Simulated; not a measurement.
# LiF (Griceite, Fm-3m): stress along the axis against strain, fitted and tested on a withheld row

System: LiF (Griceite, Fm-3m), 1 Li and 1 F in the cell. From the study “LiF (Griceite, Fm-3m): modes against uniaxial strain along [110]”.

Method: DFT PBE, scalar-relativistic, plane waves, PAW; PAW set soft_1. Settings shared by all rows: cutoff 420 eV. Only the zone centre was solved, so an instability at another wavevector cannot show here.

Stress is positive in compression; energies are extrapolated to zero smearing, and E0 is that at rest; the edges not held and the atoms are relaxed in each cell.

The table, with one value held back:

| strain (%) | stress along the axis (GPa) |
| --- | --- |
| -4 | 5.505 |
| -3 | 3.974 |
| -2 | 2.551 |
| -1 | 1.229 |
| 0 | ? |
| 1 | -1.134 |
| 2 | -2.181 |
| 3 | -3.145 |
| 4 | -4.031 |

**Question.** What stress along the axis should the row at strain = 0 % hold? Fit a suitable law to the other rows.

**Law.** Hooke's law makes the stress proportional to the strain at first, and higher-order elasticity bends the line, so a cubic is fitted; stress is positive in compression. In symbols, σ = c0 + c1 x + c2 x² + c3 x³, x in %, with stress along the axis in GPa.

**Fit.** Least squares on 8 rows gives c0 = 0.0012326, c1 = -1.17998, c2 = 0.045969 and c3 = -7.4747e-4.

| strain (%) | computed | fit | computed − fit |
| --- | --- | --- | --- |
| -4 | 5.505 | 5.5045 | 0.0005 |
| -3 | 3.974 | 3.9751 | -0.0011 |
| -2 | 2.551 | 2.5510 | 0.0000 |
| -1 | 1.229 | 1.2279 | 0.0011 |
| 1 | -1.134 | -1.1335 | -0.0005 |
| 2 | -2.181 | -2.1808 | -0.0002 |
| 3 | -3.145 | -3.1452 | 0.0002 |
| 4 | -4.031 | -4.0310 | 0.0000 |

The slope at zero strain gives a Young’s modulus of −100 c1 = 118 GPa along [110].

**Prediction.** At strain = 0 % the law predicts 0.0012 GPa. The computed value is 0.003 GPa, 0.0018 above the prediction. The row lies between fitted rows, so this is an interpolation. The miss is 3 times the rms residual of the fit, 0.0006.

Measured cost of this study's runs, whether or not they are used above (PBE, LiF, 2 atoms, cutoff 420 eV), all on 4 threads of Intel Xeon at 2.70GHz, shared host:

| run | k-mesh | runs | wall time |
| --- | --- | --- | --- |
| cell relaxation | 10×10×10 | 1 | 2.3 s |
| cell relaxation | 12×12×12 | 9 | 1.7 to 8.1 s each |
| DFPT phonons | 12×12×12 | 9 | 4.4 to 9 s each |

[Hosts, paths, dates, database ids (printed as entryN), source tags and the programs' standing remarks are cut or masked in the printed files.]
